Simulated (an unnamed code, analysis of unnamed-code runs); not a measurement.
**N_O in SiO2 (P3_121), charge −1**

Wanted: the geometry of N_O at charge −1 in SiO2 (P3_121), and the states that it brings. We take a cell of 72 host atoms with 1 O taken out and 1 N put in.

Main program and level: unnamed code; plane-wave PAW DFT, PBE; relaxation and single points of a defect supercell at fixed charge in a uniform background.

**1. Set-up**

The cell holds 72 atoms: 24 Si, 47 O and 1 N. Its edges and angles: a = 10.042 Å, b = 10.042 Å, c = 11.019 Å, α = 90.0°, β = 90.0°, γ = 120.0°. It derives from SiO2 (space group P3_121). Nearest the centre at fractional (0.293, 0.421, 0.564): N14 at 0.00 Å, Si10 at 1.63 Å, Si30 at 1.63 Å, O9 at 2.63 Å, O35 at 2.65 Å, O34 at 2.65 Å, O16 at 2.65 Å, O4 at 2.68 Å. The cell carries charge −1.

Screening for the image-charge correction: ε∞ = (2.49, 2.49, 2.52), ε0 = (4.64, 4.64, 4.86), computed on the host (DFPT, PBEsol, on the r2SCAN cell), and a cell off the functional's own equilibrium shifts the ionic part.

The cell's shortest repeat is 10.0 Å.

**2. Geometry, PBE**

Each atom starts 0.05 Å or so off its site in a random direction. Forces are taken at the zone centre alone. The cell holds 1 electron more than the neutral one, with a uniform background that keeps it neutral on the whole.

File qm1.relax_smeared/input.yaml:

```yaml
crystal:
  lattice:
    - [10.04161212, 0.0, 0.0]
    - [-5.02080606, 8.69629119, 0.0]
    - [0.0, 0.0, 11.01850023]
  atoms:
    - { symbol: Si, position: [0.26176461, 0.26176461, 0.0] }
    - { symbol: Si, position: [0.0, 0.23823539, 0.33333333] }
    - { symbol: Si, position: [0.23823539, 0.0, 0.16666667] }
    - { symbol: O, position: [0.1279374, 0.20722399, 0.39723509] }
    - { symbol: O, position: [0.29277601, 0.42071341, 0.06390176] }
    - { symbol: O, position: [0.07928659, 0.3720626, 0.23056842] }
    - { symbol: O, position: [0.20722399, 0.1279374, 0.10276491] }
    - { symbol: O, position: [0.3720626, 0.07928659, 0.26943158] }
    - { symbol: O, position: [0.42071341, 0.29277601, 0.43609824] }
    - { symbol: Si, position: [0.26176461, 0.26176461, 0.5] }
    - { symbol: Si, position: [0.0, 0.23823539, 0.83333333] }
    - { symbol: Si, position: [0.23823539, 0.0, 0.66666667] }
    - { symbol: O, position: [0.1279374, 0.20722399, 0.89723509] }
    - { symbol: "N", position: [0.29277601, 0.42071341, 0.56390176] }
    - { symbol: O, position: [0.07928659, 0.3720626, 0.73056842] }
    - { symbol: O, position: [0.20722399, 0.1279374, 0.60276491] }
    - { symbol: O, position: [0.3720626, 0.07928659, 0.76943158] }
    - { symbol: O, position: [0.42071341, 0.29277601, 0.93609824] }
    - { symbol: Si, position: [0.26176461, 0.76176461, 0.0] }
    - { symbol: Si, position: [0.0, 0.73823539, 0.33333333] }
    - { symbol: Si, position: [0.23823539, 0.5, 0.16666667] }
    - { symbol: O, position: [0.1279374, 0.70722399, 0.39723509] }
    - { symbol: O, position: [0.29277601, 0.92071341, 0.06390176] }
    - { symbol: O, position: [0.07928659, 0.8720626, 0.23056842] }
    - { symbol: O, position: [0.20722399, 0.6279374, 0.10276491] }
    - { symbol: O, position: [0.3720626, 0.57928659, 0.26943158] }
    - { symbol: O, position: [0.42071341, 0.79277601, 0.43609824] }
    - { symbol: Si, position: [0.26176461, 0.76176461, 0.5] }
    - { symbol: Si, position: [0.0, 0.73823539, 0.83333333] }
    - { symbol: Si, position: [0.23823539, 0.5, 0.66666667] }
    - { symbol: O, position: [0.1279374, 0.70722399, 0.89723509] }
    - { symbol: O, position: [0.29277601, 0.92071341, 0.56390176] }
    - { symbol: O, position: [0.07928659, 0.8720626, 0.73056842] }
    - { symbol: O, position: [0.20722399, 0.6279374, 0.60276491] }
    - { symbol: O, position: [0.3720626, 0.57928659, 0.76943158] }
    - { symbol: O, position: [0.42071341, 0.79277601, 0.93609824] }
    - { symbol: Si, position: [0.76176461, 0.26176461, 0.0] }
    - { symbol: Si, position: [0.5, 0.23823539, 0.33333333] }
    - { symbol: Si, position: [0.73823539, 0.0, 0.16666667] }
    - { symbol: O, position: [0.6279374, 0.20722399, 0.39723509] }
    - { symbol: O, position: [0.79277601, 0.42071341, 0.06390176] }
    - { symbol: O, position: [0.57928659, 0.3720626, 0.23056842] }
    - { symbol: O, position: [0.70722399, 0.1279374, 0.10276491] }
    - { symbol: O, position: [0.8720626, 0.07928659, 0.26943158] }
    - { symbol: O, position: [0.92071341, 0.29277601, 0.43609824] }
    - { symbol: Si, position: [0.76176461, 0.26176461, 0.5] }
    - { symbol: Si, position: [0.5, 0.23823539, 0.83333333] }
    - { symbol: Si, position: [0.73823539, 0.0, 0.66666667] }
    - { symbol: O, position: [0.6279374, 0.20722399, 0.89723509] }
    - { symbol: O, position: [0.79277601, 0.42071341, 0.56390176] }
    - { symbol: O, position: [0.57928659, 0.3720626, 0.73056842] }
    - { symbol: O, position: [0.70722399, 0.1279374, 0.60276491] }
    - { symbol: O, position: [0.8720626, 0.07928659, 0.76943158] }
    - { symbol: O, position: [0.92071341, 0.29277601, 0.93609824] }
    - { symbol: Si, position: [0.76176461, 0.76176461, 0.0] }
    - { symbol: Si, position: [0.5, 0.73823539, 0.33333333] }
    - { symbol: Si, position: [0.73823539, 0.5, 0.16666667] }
    - { symbol: O, position: [0.6279374, 0.70722399, 0.39723509] }
    - { symbol: O, position: [0.79277601, 0.92071341, 0.06390176] }
    - { symbol: O, position: [0.57928659, 0.8720626, 0.23056842] }
    - { symbol: O, position: [0.70722399, 0.6279374, 0.10276491] }
    - { symbol: O, position: [0.8720626, 0.57928659, 0.26943158] }
    - { symbol: O, position: [0.92071341, 0.79277601, 0.43609824] }
    - { symbol: Si, position: [0.76176461, 0.76176461, 0.5] }
    - { symbol: Si, position: [0.5, 0.73823539, 0.83333333] }
    - { symbol: Si, position: [0.73823539, 0.5, 0.66666667] }
    - { symbol: O, position: [0.6279374, 0.70722399, 0.89723509] }
    - { symbol: O, position: [0.79277601, 0.92071341, 0.56390176] }
    - { symbol: O, position: [0.57928659, 0.8720626, 0.73056842] }
    - { symbol: O, position: [0.70722399, 0.6279374, 0.60276491] }
    - { symbol: O, position: [0.8720626, 0.57928659, 0.76943158] }
    - { symbol: O, position: [0.92071341, 0.79277601, 0.93609824] }
  host:
    repeats: [2, 2, 2]
    atoms:
      - { symbol: Si, position: [0.52352922, 0.52352922, 0.0] }
      - { symbol: Si, position: [0.0, 0.47647078, 0.66666667] }
      # ... 7 more atoms of the perfect host
total_charge: -1
basis:
  ecutwfc: 420
  xc_grid: 2
hamiltonian:
  xc: pbe
  pseudopotentials: { kind: paw, paw: { folder: soft_1 } }
kpoints:
  mp_grid: { grid: [1, 1, 1] }
scf:
  occupations: { method: fermi_dirac, width: 0.01 }
  max_iter: 80
output:
  forces: true
  charged_corrections:
    epsilon: [2.49, 2.49, 2.52]
    static_epsilon: [4.64, 4.64, 4.86]
    defect_position: [0.292776, 0.420713, 0.563902]
relax:
  f_tol: 0.01
  max_steps: 80
  random_displacement: { amplitude: 0.05, seed: 1944 }
checkpoint:
  write: "../qm1.relax_smeared.run"
  compress: false
  write_wavefunctions: true
  write_every: 100000
```

Launch:

```bash
$ dft run input.yaml --threads 4 --pin off --max-ram 7536MiB --backend cpu --events-out ev --progress --plain --runs-dir out
```

Numbers of over 12 decimals in the logs are rounded to 6 here.

What it wrote:

```text
[... repeated set-up lines and file paths are left out, and long positions are rounded to six places ...]
Engine: dft, aarch64-unknown-linux-gnu
Pseudopotentials: kind: paw
Pseudopotential: Si, paw, valence charge 4, recommended cutoff 420 eV (normal), soft_1/Si.paw
Pseudopotential: O, paw, valence charge 6, recommended cutoff 420 eV (normal), soft_1/O.paw
Pseudopotential: N, paw, valence charge 5, recommended cutoff 420 eV (normal), soft_1/N.paw
Functional definition: PBE
  parameter kappa = 0.804
  parameter beta = 0.066725
  exchange = pbe_x(kappa = kappa, mu = beta*pi^2/3)
  correlation = pbe_c(beta = beta)
Crystal: 72 atoms, lattice volume = 962.188 Å³
Basis set: ecut = 420 eV, 18793 PW (Γ), exchange–correlation on 144×144×150 points (8 copies of the dense FFT grid, shifted against one another)
Bands: 264, of which v1, the nominal top of the filled ones, is band 192 counted from 1 (191 counted from 0)
Symmetry: 1 space group operations
k-points: 1
Non-local potential: Si, projectors of the file, l = 0: 2, l = 1: 2, l = 2: 1
Non-local potential: O, projectors of the file, l = 0: 2, l = 1: 2, l = 2: 1
Non-local potential: N, projectors of the file, l = 0: 2, l = 1: 2, l = 2: 1
PAW form: soft (Blöchl's): semilocal exchange-correlation on the pseudo side does not see the compensation charge
PAW one-centre angular grid: Si, 110 points (default); XC on 64 Gauss nodes
PAW one-centre angular grid: O, 110 points (default); XC on 64 Gauss nodes
PAW one-centre angular grid: N, 110 points (default); XC on 64 Gauss nodes
Initial density: superposition of atomic densities (chi_scale 0.1, normalization cell, long waves kept (reshape's long-wave potential 0.18 eV rms))
Initial wavefunctions: pseudopotential atomic-orbital guess
Functional: x = pbe(κ = 0.804, μ = 0.219515), c = pbe(β = 0.066725)
SCF iter   1: F=—  HF=-42425.949819 eV  |F-HF|=—  |Δ(HF+E_count)|=         —  Δρ=1.26e-1  dr2=1.46e2  ethr=3.10e-3  ⟨swp⟩=6.0  Hψ=1176  notcnv=0  defer=36
preconditioner: auto → Resta (q_TF=auto, 2.341 Å⁻¹)  ε∞=2.8  [insulator: Δε(μ)=6.802 eV  Ē_g=17.719 eV  σ=0.010 eV  W_gap=1.00  n_scr=212 (ndim 8)  ℏωp=23.5 eV  f_vac=0.012  D(μ)=0.00/eV (n_scr^D=0)  ε∞_Penn≈2.8]
SCF iter   2: F=—  HF=-42385.660317 eV  |F-HF|=—  |Δ(HF+E_count)|=    4.03e1  Δρ=4.30e-2  dr2=8.65e0  ethr=3.10e-3  ⟨swp⟩=3.0  Hψ=637  notcnv=0  defer=66
SCF iter   3: F=—  HF=-42384.819865 eV  |F-HF|=—  |Δ(HF+E_count)|=   8.40e-1  Δρ=2.09e-2  dr2=2.67e0  ethr=2.25e-3  ⟨swp⟩=2.0  Hψ=310  notcnv=0  defer=66
SCF iter   4: F=—  HF=-42384.799467 eV  |F-HF|=—  |Δ(HF+E_count)|=   2.04e-2  Δρ=3.11e-3  dr2=7.71e-2  ethr=6.94e-4  ⟨swp⟩=2.0  Hψ=455  notcnv=0  defer=66
SCF iter   5: F=—  HF=-42384.820992 eV  |F-HF|=—  |Δ(HF+E_count)|=   2.15e-2  Δρ=1.87e-3  dr2=2.56e-2  ethr=2.01e-5  ⟨swp⟩=3.0  Hψ=476  notcnv=0  defer=66
SCF iter   6: F=—  HF=-42384.825283 eV  |F-HF|=—  |Δ(HF+E_count)|=   4.29e-3  Δρ=7.55e-4  dr2=4.55e-3  ethr=6.65e-6  ⟨swp⟩=3.0  Hψ=353  notcnv=0  defer=66
SCF iter   7: F=—  HF=-42384.826994 eV  |F-HF|=—  |Δ(HF+E_count)|=   1.71e-3  Δρ=2.59e-4  dr2=6.64e-4  ethr=1.19e-6  ⟨swp⟩=2.0  Hψ=364  notcnv=0  defer=66
SCF iter   8: F=—  HF=-42384.826356 eV  |F-HF|=—  |Δ(HF+E_count)|=   6.38e-4  Δρ=6.36e-5  dr2=4.15e-5  ethr=1.73e-7  ⟨swp⟩=2.0  Hψ=346  notcnv=0  defer=66
SCF iter   9: F=—  HF=-42384.826390 eV  |F-HF|=—  |Δ(HF+E_count)|=   3.38e-5  Δρ=2.26e-5  dr2=3.87e-6  ethr=1.08e-8  ⟨swp⟩=2.0  Hψ=390  notcnv=0  defer=66
SCF iter  10: F=-42384.826390 eV  HF=-42384.826390 eV  |F-HF|=1.84e-7  |Δ(HF+E_count)|=   5.76e-8  Δρ=1.04e-5  dr2=7.55e-7  ethr=6.51e-10  ⟨swp⟩=5.0  Hψ=892  notcnv=0
SCF 1 converged in 10 iterations: F = -42384.826390 eV  dr2 = 7.55e-7
  greatest PAW one-centre occupation: 0.864 electrons in one spin orbital (limit 2), on the O atom at site 34 (counted from 0), in its partial waves of l = 0
relax step   1: F+E_penalty+E_count = -42384.82638977 eV  Δ(F+E_penalty+E_count) = +0.000e0 eV  max|allowed force component| = 4.200e0 eV/Å  Δτ_max = 0.0000 Å  (10 SCF iters, dr2 threshold 2.50e-6 eV, accepted)
[... the SCF cycles and remarks between the steps are left out from here to the last step ...]
relax step   2: F+E_penalty+E_count = -42386.53219788 eV  Δ(F+E_penalty+E_count) = -1.706e0 eV  max|allowed force component| = 2.650e0 eV/Å  Δτ_max = 0.0416 Å  (5 SCF iters, dr2 threshold 1.00e-4 eV, accepted)
relax step   3: F+E_penalty+E_count = -42387.91177811 eV  Δ(F+E_penalty+E_count) = -1.380e0 eV  max|allowed force component| = 6.581e-1 eV/Å  Δτ_max = 0.2000 Å  (6 SCF iters, dr2 threshold 1.00e-4 eV, accepted)
relax step   4: F+E_penalty+E_count = -42387.94319618 eV  Δ(F+E_penalty+E_count) = -3.142e-2 eV  max|allowed force component| = 1.979e-1 eV/Å  Δτ_max = 0.1115 Å  (6 SCF iters, dr2 threshold 2.71e-5 eV, accepted)
relax step   5: F+E_penalty+E_count = -42387.94477238 eV  Δ(F+E_penalty+E_count) = -1.576e-3 eV  max|allowed force component| = 1.298e-1 eV/Å  Δτ_max = 0.0364 Å  (6 SCF iters, dr2 threshold 2.45e-6 eV, accepted)
relax step   6: F+E_penalty+E_count = -42387.94826447 eV  Δ(F+E_penalty+E_count) = -3.492e-3 eV  max|allowed force component| = 4.217e-2 eV/Å  Δτ_max = 0.0217 Å  (6 SCF iters, dr2 threshold 1.52e-6 eV, accepted)
relax step   7: F+E_penalty+E_count = -42387.94843653 eV  Δ(F+E_penalty+E_count) = -1.721e-4 eV  max|allowed force component| = 1.546e-2 eV/Å  Δτ_max = 0.0151 Å  (6 SCF iters, dr2 threshold 1.88e-7 eV, accepted)
SCF iter   1: F=—  HF=-42387.949252 eV  |F-HF|=—  |Δ(HF+E_count)|=         —  Δρ=2.46e-4  dr2=4.90e-4  ethr=1.67e-6  ⟨swp⟩=5.0  Hψ=624  notcnv=0  defer=66
SCF iter   2: F=—  HF=-42387.949116 eV  |F-HF|=—  |Δ(HF+E_count)|=   1.36e-4  Δρ=1.30e-4  dr2=1.34e-4  ethr=1.28e-7  ⟨swp⟩=2.0  Hψ=449  notcnv=0  defer=66
SCF iter   3: F=—  HF=-42387.949090 eV  |F-HF|=—  |Δ(HF+E_count)|=   2.59e-5  Δρ=4.04e-5  dr2=1.14e-5  ethr=3.49e-8  ⟨swp⟩=2.0  Hψ=351  notcnv=0  defer=66
SCF iter   4: F=—  HF=-42387.948519 eV  |F-HF|=—  |Δ(HF+E_count)|=   5.71e-4  Δρ=1.20e-5  dr2=7.54e-7  ethr=2.96e-9  ⟨swp⟩=2.0  Hψ=372  notcnv=0  defer=66
SCF iter   5: F=-42387.948520 eV  HF=-42387.948520 eV  |F-HF|=9.05e-9  |Δ(HF+E_count)|=   2.65e-7  Δρ=3.07e-6  dr2=8.70e-8  ethr=2.60e-11  ⟨swp⟩=5.0  Hψ=969  notcnv=0
SCF 8 converged in 5 iterations: F = -42387.948520 eV  dr2 = 8.70e-8
relax step   8: F+E_penalty+E_count = -42387.94851971 eV  Δ(F+E_penalty+E_count) = -8.318e-5 eV  max|allowed force component| = 2.154e-3 eV/Å  Δτ_max = 0.0048 Å  (5 SCF iters, accepted)
NSCF: frozen V_eff on 1 k-points
the band table was solved once a step of the walk had ended and its energy, with any forces and stress, was formed, with the checks that follow a solve (1322 applications of the Hamiltonian). They found nothing against the state; [...]
SCF converged after 5 iterations
Free energy (F): -42387.948520 eV
Harris-Foulkes:  -42387.948520 eV  (|F-HF|=9.05e-9)
Internal energy: -42387.948520 eV  (E = F + TS)
E sigma→0 (E₀):  -42387.948520 eV
Fermi energy:    5.937094 eV
--- Per-component energies (eV) ---
  E_band       = -1809.707597
  E_kinetic    = 9277.937815
  E_local      = -24058.536755  (includes V_loc(G=0)·N_el)
  E_nonlocal   = 3018.088155
  E_hartree    = 8838.597755
  E_xc         = -4812.296953
  E_vxc        = -5559.463032  (∫ρ·V_xc dr)
  E_paw        = -20108.682957  (= ΣΔE_a)
  E_vpaw       = -2164.976593  (= ΣTr[D̂ρ^β])
  E_aug_tail   = 0.040230  (compensation charges beyond the density's cutoff)
  E_ewald      = -14543.095812
  E_smearing   = -0.000000  (= −TS)
  E_closure    = -0.000000  (closes the sum)
  E_deformation_potential = -11.204171  (in the stress; not in F)
  Σ components = -42387.948520   (vs F -42387.948520, Δ=0.00e0)
--- Forces (eV/Å), atoms counted from 1 ---
  atom   1  Si    -0.00094192     0.00039146     0.00026025
  atom   2  Si    -0.00004414    -0.00012025     0.00014181
  [... 1 atom left out ...]
  atom   4  O     -0.00018822    -0.00089192    -0.00019053
  [... 4 atoms left out ...]
  atom   9  O      0.00092346     0.00019227    -0.00029015
  atom  10  Si    -0.00215451     0.00012197    -0.00069453
  [... 3 atoms left out ...]
  atom  14  N      0.00142288     0.00010949    -0.00078372
  atom  15  O     -0.00050706    -0.00014986     0.00111778
  atom  16  O      0.00048481    -0.00096047     0.00030263
  [... 9 atoms left out ...]
  atom  26  O     -0.00029697     0.00011098     0.00083020
  [... 3 atoms left out ...]
  atom  30  Si    -0.00047019    -0.00041792     0.00086964
  [... 3 atoms left out ...]
  atom  34  O      0.00004472     0.00008828    -0.00004396
  atom  35  O      0.00029646     0.00010723     0.00050574
  [... 37 atoms left out ...]
  max |Σ_I F_I| component: 1.25e-4 eV/Å
--- Charged-cell corrections in eV (Makov–Payne, q = -1.000 e, ε = [4.640, 4.640, 4.860]) ---
  F (periodic)     = -42387.948520  (uncorrected; the corrections below are reported, never added to it)
  E_corr1          = +0.439665  (monopole, q²α_M/2ε̄L, of the cell on which ε is isotropic)
  F Makov-Payne    = -42387.508854  (F + E_corr1; no measured alignment; for a localised charge, not one spread in a band: unchecked)
  no potential alignment in this run, which stands beside a crystal: run the host's input off dft write-host-input, and read the two finished runs by dft place-levels (neither reads a slab, a wire or a sheet, whose cell leaves a vacuum)
--- Band table (eV) ---
  k-point 0: bands = ["-17.3188", "-16.9386", "-16.9187", "-16.9048", [... 256 left out ...] "13.5317", "13.5514", "13.5740", "13.6456"]
--- Relaxed structure (8 steps of the walk, 8 accepted, 0 SCFs on fresh bases) ---
  F+E_penalty+E_count = -42387.94851971 eV   max|allowed force component| = 2.154e-3 eV/Å
  atoms:
    - { symbol: Si, position: [0.260364, 0.260828, -0.001393] }
    - { symbol: Si, position: [0.005157, 0.235018, 0.334328] }
    [... 1 atom left out ...]
    - { symbol: O, position: [0.130976, 0.197339, 0.390750] }
    [... 4 atoms left out ...]
    - { symbol: O, position: [0.420302, 0.282561, 0.438786] }
    - { symbol: Si, position: [0.264485, 0.272446, 0.500344] }
    [... 3 atoms left out ...]
    - { symbol: N, position: [0.296175, 0.437871, 0.550242] }
    - { symbol: O, position: [0.078020, 0.380823, 0.734039] }
    - { symbol: O, position: [0.204169, 0.131583, 0.602885] }
    [... 9 atoms left out ...]
    - { symbol: O, position: [0.373561, 0.581142, 0.266264] }
    [... 3 atoms left out ...]
    - { symbol: Si, position: [0.239453, 0.503288, 0.661563] }
    [... 3 atoms left out ...]
    - { symbol: O, position: [0.207209, 0.643408, 0.616449] }
    - { symbol: O, position: [0.366093, 0.580273, 0.774800] }
    [... 37 atoms left out ...]
```

Elapsed: 42 s, on 4 threads of Arm Neoverse V1, shared host; peak memory 1.1 GiB.

The steps of the relaxation:

```csv
step,energy less that of the first step (eV),largest force component (eV/Å)
1,0.0000,4.2000
2,-1.7058,2.6499
3,-3.0854,0.6581
4,-3.1168,0.1979
5,-3.1184,0.1298
6,-3.1219,0.0422
7,-3.1220,0.0155
8,-3.1221,0.0022
```

The atoms that moved most (Å, from the sites as typed, ahead of the random displacement, the mean shift of all atoms taken out):

```csv
atom,dx,dy,dz,length
O34,-0.079,0.136,0.152,0.219
N14,-0.053,0.151,-0.149,0.219
O4,0.079,-0.084,-0.070,0.135
O15,-0.057,0.078,0.040,0.105
O9,0.046,-0.087,0.031,0.103
O32,-0.039,0.068,-0.064,0.101
Si10,-0.027,0.095,0.005,0.099
O35,-0.066,0.010,0.061,0.090
```

The largest force component ends at 0.0022 eV/Å, within the tolerance of 0.01 eV/Å. The energy fell by 3.12 eV, counted from the randomly displaced start.

Neighbours of N14 at the end:

```csv
atom,distance (Å)
Si10,1.623
Si30,1.623
O34,2.727
O9,2.727
O35,2.767
O4,2.769
O16,2.794
O15,2.824
```

(Part 1 of 2 ends here.)

[Logs are printed without paths, hosts, clocks, repeated set-up lines and the standing remarks that a program may print on its own settings, such as how far it seeks lower states.]

[Hosts, paths, dates, database ids (printed as entryN), source tags and the programs' standing remarks are cut or masked in the printed files.]

[A defect's name tells the site on which it was built; relaxed atoms can leave that site.]

[For some hosts the program warned that the k-mesh of the response run may be too coarse for force constants and the static dielectric constant; such warnings are not shown here.]
